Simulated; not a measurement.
Entries from a set of simulations; values are calculated unless marked as measured.

```json
{"subject": "CsBr (Pm-3m): from the cell to its phonons", "lattice_ang": [[4.3893, 0.0, 0.0], [0.0, 4.3893, 0.0], [0.0, 0.0, 4.3893]], "atoms": [["Cs", 0.0, 0.0, 0.0], ["Br", 0.5, 0.5, 0.5]], "method": "DFT PBE, scalar-relativistic, plane waves, PAW", "program": "unnamed code", "settings_of_one_run": "cutoff 420 eV, 8×8×8 k-mesh, 4×4×4 q-mesh, fixed occupations", "cost": "3 runs, 2.6 min in all on 4 threads of Arm Neoverse V1, shared host (the runs of this entry)", "notes": "The database entry behind the starting cell differs from later determinations by our own check (0.1 to 0.3 % short, probably kX units). Spin-orbit coupling is left out, which can matter for the heavy elements here. With the macroscopic field of the longitudinal modes the top of the zone-centre spectrum lies at 100 cm⁻¹, against 55 cm⁻¹ without it. These are harmonic frequencies at zero temperature: anharmonic shifts, linewidths and thermal expansion are left out.", "results": {"space_group_within_0p01_a": "Pm-3m", "volume_per_atom": "42.3 Å³", "gap_on_the_k_mesh": "4.25 eV", "highest_optical_mode_at_the_zone_centre_no_lo_to_term": "55.0 cm⁻¹", "top_of_the_zone_centre_spectrum_with_the_field": "99.7 cm⁻¹", "lowest_optical_zone_centre_mode": "55.0 cm⁻¹", "mean_high_frequency_dielectric_constant": "2.93", "mean_static_dielectric_constant": "9.62", "largest_born_charge_third_of_the_trace": "1.32 e", "lowest_mode_on_the_q_mesh_acoustic_modes_at_gamma_apart": "19.1 cm⁻¹", "highest_frequency_on_the_path_or_at_a_solved_wavevector": "99.7 cm⁻¹", "zero_point_energy_per_atom": "9.7 meV", "heat_capacity_at_300_k": "24.8 J/(mol atoms K)", "vibrational_entropy_at_300_k": "61.0 J/(mol atoms K)", "debye_temperature_second_moment": "102 K", "imaginary_modes_on_the_4x4x4_q_mesh": "none"}}
```

[Logs are printed without paths, hosts, clocks, repeated set-up lines and the standing remarks that a program may print on its own settings, such as how far it seeks lower states.]

[Hosts, paths, dates, database ids (printed as entryN), source tags and the programs' standing remarks are cut or masked in the printed files.]
